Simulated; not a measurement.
# Gap against volume in I-4 (COD entry) Al2CdS4, size series (112 atoms)

The cell holds 112 atoms: 32 Al, 16 Cd and 64 S. Its edges and angles: a = 11.290 Å, b = 11.287 Å, c = 20.514 Å, α = 90.0°, β = 90.0°, γ = 90.0°. It derives from Al2CdS4 (I-4, COD entry), repeated 2×2×2. The starting structure: I-4 (COD entry) Al2CdS4 (cell 5.564, 5.564, 10.32, 90, 90, 90), 2 x 2 x 2 conventional cells; every coordinate displaced by a Gaussian of 0.08 Å.

Calculated with an electronic-structure code: Kohn-Sham DFT, PBE, PAW (set soft_1), plane waves; cutoff 420 eV, Γ point, gaussian smearing of 0.05 eV. The relaxed cell was scaled evenly and the atoms were relaxed at each volume. The gap is that between the highest filled and the lowest empty Kohn-Sham level on the run's k-points.

| volume (Å³/atom) | gap (eV) |
| --- | --- |
| 21.007 | 3.099 |
| 21.940 | ? |
| 22.641 | 2.833 |
| 23.341 | 2.695 |
| 24.041 | 2.554 |
| 24.741 | 2.412 |

Task: Fit a straight line in ln V to the rows given and interpolate to the withheld row.

**Working.**

A volume deformation potential makes the spacing linear in u = ln(V/V0), with V0 = 23.341 Å³ the relaxed volume; v is the spacing.

```
u = ln(V/V0)  v (eV)
   -0.105361  3.0994
  -0.0304594  2.8332
           0  2.6951
   0.0295585  2.5543
   0.0582686  2.4115
```

With n = 5: mean u = -0.00959862, mean v = 2.7187, Σ(u − ū)² = 0.015837, Σ(u − ū)(v − v̄) = -0.066358. Slope b = -0.066358 / 0.015837 = -4.1901; intercept a = v̄ − b ū = 2.6785.

At the withheld volume u = -0.06188, and v = a + b u.

Prediction at 21.940: 2.938 eV. The run gave 2.965 eV, so the fit is low by 0.027 eV (0.91 % of the value).

The slope, -4.19 eV, says that the spacing narrows on expansion. Among the rows given, the largest miss of the fit is at 22.641, by 0.027 eV (3.9 % of the range of the table).

Limits: The table spans 16 % in volume, wide for a linear law. Semilocal functionals tend to put gaps under measured ones. Only the Γ point is sampled. The mesh needn't hold the band edges.

Wall times in the study that this comes from, which may hold more runs than are used here (PBE, Al2CdS4, 112 atoms, k-mesh 1×1×1, cutoff 420 eV), all on 4 threads of Arm Neoverse V1, shared host:

| run | runs | wall time |
| --- | --- | --- |
| SCF and DOS | 1 | 68 s |
| relaxation of atoms | 5 | 2.2 to 2.5 min each |

[Logs are printed without paths, hosts, clocks, repeated set-up lines and the standing remarks that a program may print on its own settings, such as how far it seeks lower states.]

[Hosts, paths, dates, database ids (printed as entryN), source tags and the programs' standing remarks are cut or masked in the printed files.]
